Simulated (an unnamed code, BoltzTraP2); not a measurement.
# AgCl: band edges, effective masses and transport, part 4 of 4

Aim: where do the bands of AgCl have their extrema, how heavy are electrons and holes, and what Seebeck coefficient follows?

unnamed code; DFT PBEsol, scalar-relativistic, plane waves, PAW.

So far, gap on the ground-state mesh (eV): step 2 (a first look on a coarse mesh) 0.608; step 3 (relaxing the atoms, k-mesh 8×8×6, smearing width 0.02 eV) 0.624; step 5 (k-mesh 8×8×6, smearing width 0.01 eV, other band count) 0.624. Also hole density-of-states mass at 300 K (m_e): step 6 (Boltzmann transport at constant relaxation time) 1.46.

The database entry behind the starting cell lists a pressure of 8.6 GPa, so it need not match the best structure at ambient conditions.

**7. The same bands in BoltzTraP2**

BoltzTraP2 reads the same dense bands, as an independent check.

This step: DFT PBEsol, scalar-relativistic, plane waves, PAW; rigid bands, constant relaxation time (BoltzTraP2 26.3.1).

Launch:

```
btp2 -vv -n 2 interpolate -m 3 -e -0.1 -E 0.1 boltztrap.boltztrap
btp2 -vv -n 2 integrate interpolation.bt2 200:900:200
```

Numbers of over 12 decimals in the logs are rounded to 6 here.

Output:

```text
[... loader messages cut ...]
INFO    │ successfully loaded a VASP calculation
INFO    │ Fermi energy: 0.398681
INFO    │ Number of independent second-order linear response tensors: 4
INFO    │ Nvalence (before BANDANA) = 52.0
INFO    │ BANDANA output
INFO    │ 18 0.272361 0.299267 True
INFO    │ 19 0.286559 0.307679 True
INFO    │ 20 0.289960 0.312191 True
INFO    │ 21 0.293709 0.319393 True
INFO    │ 22 0.304475 0.370507 True
INFO    │ 23 0.306102 0.375417 True
INFO    │ 24 0.324788 0.383124 True
INFO    │ 25 0.326371 0.387214 True
INFO    │ 26 0.410148 0.557494 True
INFO    │ 27 0.482544 0.591455 True
INFO    │ Nvalence (after BANDANA chops off low and high lying bands) = 16.0
INFO    │ there are 350 irreducible k points in the input
INFO    │ 1050 irreducible k points have been requested
INFO    │ 4 unique rotations
INFO    │ 4200 total k points in the sphere
INFO    │ 1122 irreducible k points have been generated
INFO    │ the interpolation took 0.168 s
INFO    │ about to save the results to <dir>
INFO    │ saving the results took 0.0693 s
INFO    │ successfully loaded a BT2 calculation
INFO    │ Fermi energy: 0.398681
INFO    │ sucessfully loaded interpolation.bt2
INFO    │ rebuilding the bands took 0.183 s
INFO    │ computing the DOS took 0.0593 s
INFO    │ smoothing the DOS took 0.000808 s
INFO    │ Temperatures: [200. 400. 600. 800.]
INFO    │ Fermi level from DFT: 0.398681
INFO    │ Refined Fermi level: 0.398581
INFO    │ Intrinsic chemical potential for each T: [0.39858081 0.39858081 0.39858081 0.40292332]
INFO    │ Chemical potentials: [0.29571685 0.29603336 0.29634986 0.29666637 0.29698287 0.29729937
INFO    │  ...
INFO    │ computing the FD moments took 0.537 s
INFO    │ trace output file: interpolation.trace
INFO    │ conductivity/seebeck output file: interpolation.condtens
INFO    │ Hall coefficient output file: interpolation.halltens
INFO    │ JSON output file: interpolation.btj
```

Wall time 6 s (2 threads of Intel Xeon Platinum 8375C at 2.90GHz (Ice Lake), shared host); peak memory 0.66 GiB.

Resolved: 1.6 or more steps of the interpolation mesh to the thermal or Fermi wavevector, and some 400 points in the thermal shell; interpolated between the rows of .condtens and .halltens to the stated doping. Transport, by row, the first 40 of 48 rows:

```
T (K)  doping (cm^-3, + holes)  mu - E_VBM (eV)  S x (uV/K)  S y (uV/K)  S z (uV/K)  sigma/tau x (1/(Ω m s))  sigma/tau y (1/(Ω m s))  sigma/tau z (1/(Ω m s))  kappa_e/tau x (W/(m K s))  kappa_e/tau y (W/(m K s))  kappa_e/tau z (W/(m K s))  R_H xyz, B along z (cm³/C)  resolved by the mesh
  200                 -1.00e21            1.741         8.8       -40.5       -12.4                  6.64e19                  7.37e19                  8.94e19                    2.24e14                    3.16e14                    3.60e14                    -0.00629                    no
  200                 -3.00e20            1.213       -74.7       -64.3       -57.2                  2.79e19                  2.28e19                  2.97e19                    1.07e14                    1.09e14                    1.30e14                      -0.026                    no
  200                 -1.00e20           0.9316       -40.9      -152.9       -59.5                  1.00e19                  5.55e18                  1.04e19                    4.91e13                    2.91e13                    5.56e13                      -0.126                    no
  200                 -3.00e19           0.7579       -78.9       -91.5       -70.1                  3.85e18                  4.68e18                  3.80e18                    1.32e13                    1.48e13                    7.85e12                      -0.147                    no
  200                 -1.00e19           0.6951       -98.3        -135       -61.8                  1.54e18                  1.50e18                  1.50e18                    4.16e12                    3.68e12                    5.04e12                      -0.489                    no
  200                 -1.00e18            0.613      -484.1      -529.5      -436.4                  2.88e16                  2.16e16                  4.12e16                    4.00e10                    3.35e10                    4.95e10                       -34.2                    no
  200                  1.00e18           0.0523       480.1       632.3       441.4                  4.94e16                  3.03e16                  4.03e15                    2.13e11                    8.83e10                    1.51e10                        15.3                    no
  200                  1.00e19           0.0103       293.8       424.6       251.5                  4.74e17                  3.37e17                  3.75e16                    2.11e12                    9.96e11                    1.57e11                        1.36                    no
  200                  3.00e19          -0.0132       219.7       312.5       179.4                  1.33e18                  1.23e18                  9.73e16                    6.08e12                    3.75e12                    4.78e11                       0.366                    no
  200                  1.00e20          -0.0463       145.9       181.8       133.9                  3.93e18                  5.62e18                  2.49e17                    1.94e13                    1.96e13                    1.43e12                      0.0736                    no
  200                  3.00e20          -0.0917       117.3        89.6       122.9                  1.10e19                  2.04e19                  6.20e17                    5.41e13                    6.07e13                    5.26e12                      0.0161                    no
  200                  1.00e21          -0.1606        61.6        42.6       175.7                  3.30e19                  3.11e19                  3.52e18                    1.85e14                    2.41e14                    2.33e13                     0.00848                    no
  400                 -1.00e21            1.739         8.8       -40.2        -3.2                  6.12e19                  7.18e19                  7.99e19                    6.92e14                    6.92e14                    6.02e14                    -0.00641                    no
  400                 -3.00e20            1.202       -78.4       -57.5       -72.9                  2.53e19                  2.27e19                  2.66e19                    2.27e14                    2.61e14                    1.99e14                     -0.0255                    no
  400                 -1.00e20           0.9193       -78.7      -117.2       -74.4                  9.83e18                  7.97e18                  1.02e19                    9.60e13                    1.05e14                    7.92e13                     -0.0838                    no
  400                 -3.00e19           0.7487       -92.5       -88.2       -85.2                  3.40e18                  4.02e18                  2.95e18                    2.41e13                    2.20e13                    2.31e13                       -0.17                    no
  400                 -1.00e19           0.6756      -178.4      -193.2      -160.1                  1.21e18                  1.30e18                  1.15e18                    7.40e12                    6.63e12                    7.66e12                      -0.546                    no
  400                 -1.00e18           0.5721        -407      -428.9      -380.6                  9.13e16                  9.05e16                  9.70e16                    4.63e11                    4.04e11                    5.00e11                       -7.95                    no
  400                  1.00e18           0.1516         633       652.2       726.4                  3.94e16                  4.87e16                  3.36e15                    3.99e11                    3.30e11                    7.43e10                        7.61                    no
  400                  1.00e19           0.0713       436.9       453.1       534.3                  3.91e17                  4.92e17                  3.34e16                    3.97e12                    3.36e12                    7.36e11                       0.746                    no
  400                  3.00e19           0.0313       346.9       356.8       450.5                  1.16e18                  1.50e18                  9.94e16                    1.18e13                    1.04e13                    2.17e12                        0.24                    no
  400                  1.00e20          -0.0168       256.1       250.5       375.6                  3.73e18                  5.20e18                  3.32e17                    3.77e13                    3.79e13                    6.85e12                      0.0654                    no
  400                  3.00e20          -0.0697       185.6         160       324.7                  1.08e19                  1.53e19                  1.11e18                    1.05e14                    1.28e14                    1.86e13                      0.0197                    no
  400                  1.00e21          -0.1455       123.3       113.9       244.8                  3.34e19                  3.83e19                  6.01e18                    3.14e14                    4.42e14                    5.81e13                     0.00644                    no
  600                 -1.00e21            1.737        -4.7         -38        -8.3                  6.47e19                  7.25e19                  7.36e19                    1.07e15                    1.05e15                    8.43e14                    -0.00629                    no
  600                 -3.00e20            1.192       -67.4       -50.2       -68.3                  2.53e19                  2.42e19                  2.50e19                    3.63e14                    4.40e14                    3.09e14                     -0.0238                    no
  600                 -1.00e20           0.9084       -86.4      -106.5       -81.8                  9.92e18                  9.49e18                  9.59e18                    1.27e14                    1.44e14                    1.06e14                     -0.0689                    no
  600                 -3.00e19           0.7367      -130.2      -120.4      -130.8                  3.18e18                  3.53e18                  2.80e18                    3.78e13                    3.81e13                    3.68e13                      -0.193                    no
  600                 -1.00e19           0.6483      -219.3      -220.7        -210                  1.11e18                  1.21e18                  1.03e18                    1.10e13                    1.03e13                    1.12e13                      -0.574                    no
  600                 -1.00e18           0.5127      -418.8      -424.4      -408.7                  1.06e17                  1.12e17                  1.02e17                    1.44e12                    1.50e12                    1.07e12                       -6.25                    no
  600                  1.00e18            0.274       672.7       676.1       579.6                  3.65e16                  4.66e16                  6.38e15                    1.98e12                    2.14e12                    1.55e12                        5.78                    no
  600                  1.00e19            0.155       521.3       515.9       662.6                  3.50e17                  4.50e17                  5.32e16                    5.13e12                    5.83e12                    1.19e12                       0.664                    no
  600                  3.00e19           0.0971       428.9       422.1       572.3                  1.04e18                  1.35e18                  1.61e17                    1.48e13                    1.72e13                    3.07e12                        0.22                    no
  600                  1.00e20           0.0311       330.8       320.5       472.2                  3.43e18                  4.47e18                  5.53e17                    4.80e13                    5.79e13                    9.74e12                      0.0642                    no
  600                  3.00e20          -0.0349       248.6       234.3       381.7                  1.00e19                  1.29e19                  1.82e18                    1.36e14                    1.77e14                    2.78e13                      0.0207                    no
  600                  1.00e21          -0.1213       170.7       164.7       274.1                  3.13e19                  3.76e19                  7.82e18                    4.01e14                    5.40e14                    9.41e13                     0.00616                    no
  800                 -1.00e21            1.733       -16.4       -36.8       -16.4                  6.66e19                  7.29e19                  6.96e19                    1.37e15                    1.39e15                    1.12e15                     -0.0062                    no
  800                 -3.00e20            1.184       -63.9       -54.5       -66.5                  2.56e19                  2.56e19                  2.44e19                    4.75e14                    5.68e14                    4.17e14                     -0.0224                    no
  800                 -1.00e20           0.8975       -98.2      -110.1       -95.4                  9.80e18                  1.00e19                  9.15e18                    1.59e14                    1.72e14                    1.42e14                     -0.0643                    no
  800                 -3.00e19           0.7191      -164.8      -158.4      -166.9                  3.08e18                  3.31e18                  2.77e18                    4.97e13                    5.45e13                    4.62e13                      -0.203                    no
```

**8. Results**

```json
{
 "gap": "0.624 eV, indirect",
 "valence-band maximum": "A",
 "conduction-band minimum": "Γ",
 "electron masses (mₑ)": "0.234, 0.235, 0.293",
 "hole masses (mₑ)": "0.363, 0.482, 11.2",
 "Seebeck coefficient at 300 K, p-type 1e19 cm⁻³ (x, y, z)": "388, 369, 394 µV/K"
}
```

**Reading.** AgCl has an indirect gap of 0.62 eV at this level, from A to Γ, with conductivity masses of 0.25 mₑ (from the curvature) for electrons and 0.61 mₑ for holes. At low doping and high temperature, carriers excited across this gap cut the Seebeck coefficient and raise the Lorenz number. Between 1e17 and 1e18 cm⁻³ the Seebeck coefficient of holes falls by 198 µV/K, the (k/e) ln 10 = 198 µV/K a decade of a non-degenerate gas. At 300 K and 1e18 cm⁻³ the holes give a Lorenz number of 2.15e-8 V²/K², against 1.86e-8 for one parabolic band: non-parabolic or further bands raise it, and so does an edge that the interpolation resolves poorly, so the value is rough. Semilocal functionals usually give gaps that are too small, and light masses that are too light along with them. Spin–orbit coupling is left out, which can shift and split bands of the heavier elements. The cell is held at the given size, where this functional leaves a pressure of 4.2 GPa; gaps, masses and elastic constants belong to that cell.

[Launcher and loader lines and one remark on files are left out of these logs.]

[Logs are printed without paths, hosts, clocks, repeated set-up lines and the standing remarks that a program may print on its own settings, such as how far it seeks lower states.]

[Hosts, paths, dates, database ids (printed as entryN), source tags and the programs' standing remarks are cut or masked in the printed files.]
